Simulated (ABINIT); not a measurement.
RbCaH3 (Pm-3m), treated twice.

```xyz
5
Lattice="4.5470 0.0000 0.0000 0.0000 4.5470 0.0000 0.0000 0.0000 4.5470" Properties=species:S:1:pos:R:3 pbc="T T T"
Rb    0.0000    0.0000    0.0000
Ca    2.2735    2.2735    2.2735
H     0.0000    2.2735    2.2735
H     2.2735    0.0000    2.2735
H     2.2735    2.2735    0.0000
```

The cell and positions come from the Crystallography Open Database and are kept as given unless a step says otherwise.

The first (ABINIT, G0W0 on LDA, norm-conserving files, 2×2×2 mesh, 49 bands, screening to 87.1 eV, Godby-Needs plasmon pole) moved the gap on the mesh from 2.93 eV to 5.35 eV.

Q: What gap does the second give (ABINIT, QSGW on LDA, norm-conserving files, 2×2×2 mesh, 49 bands, screening to 87.1 eV, Godby-Needs plasmon pole, carried to self-consistency)?

6.29 eV, that is +0.93 eV from the first. Updating levels and orbitals weakens the screening, and without vertex terms the gap overshoots.

The 2×2×2 mesh is coarse for this cell, which bears on the long-range parts of exchange and screening.

This is the ideal cubic cell; many perovskites, halides above all, are cubic only on average, and local tilts or off-centring can widen the gap.

Measured cost of this study's runs, whether or not they are used above (ABINIT, LDA, RbCaH3, 5 atoms, cutoff 31 Ha), all on 4 MPI ranks of Arm Neoverse V1, shared host:

| run | k-mesh | bands | screening cutoff | frequencies | runs | wall time |
| --- | --- | --- | --- | --- | --- | --- |
| SCF | 4×4×4 | – | – | – | 1 | 13 s |
| states at fixed density | 2×2×2 | 53 | – | – | 1 | 11 s |
| screening | 2×2×2 | 49 | 3.2 Ha | plasmon pole | 1 | 5 s |
| G0W0 self-energy | 2×2×2 | 49 | 3.2 Ha | plasmon pole | 1 | 4.5 s |
| QSGW self-energy, one cycle | 2×2×2 | 49 | 3.2 Ha | plasmon pole | 9 | 15 to 20 s each |
| screening, one cycle | 2×2×2 | 49 | 3.2 Ha | plasmon pole | 16 | 3.8 to 5.1 s each |

Each time is that of one step. Some steps read the files of earlier runs, which need not all be listed here.

[Paths, hosts, dates, memory and timing lines, banners, echoed tables and standing remarks are left out of the program output.]

[Logs are printed without paths, hosts, clocks, repeated set-up lines and the standing remarks that a program may print on its own settings, such as how far it seeks lower states.]

[Runs of the session that timed out or met a known fault of the program may be left out.]

[Hosts, paths, dates, database ids (printed as entryN), source tags and the programs' standing remarks are cut or masked in the printed files.]

[G0W0 gaps are taken among the corrected bands and points alone; a level outside them can change the order at an edge.]

[Where the unnamed code stands beside ABINIT at settings called matched, ABINIT's density can come from a denser mesh and the files from another edition; pairs whose starting gaps differed by over 0.03 eV were left out, so agreement reads better than it is.]
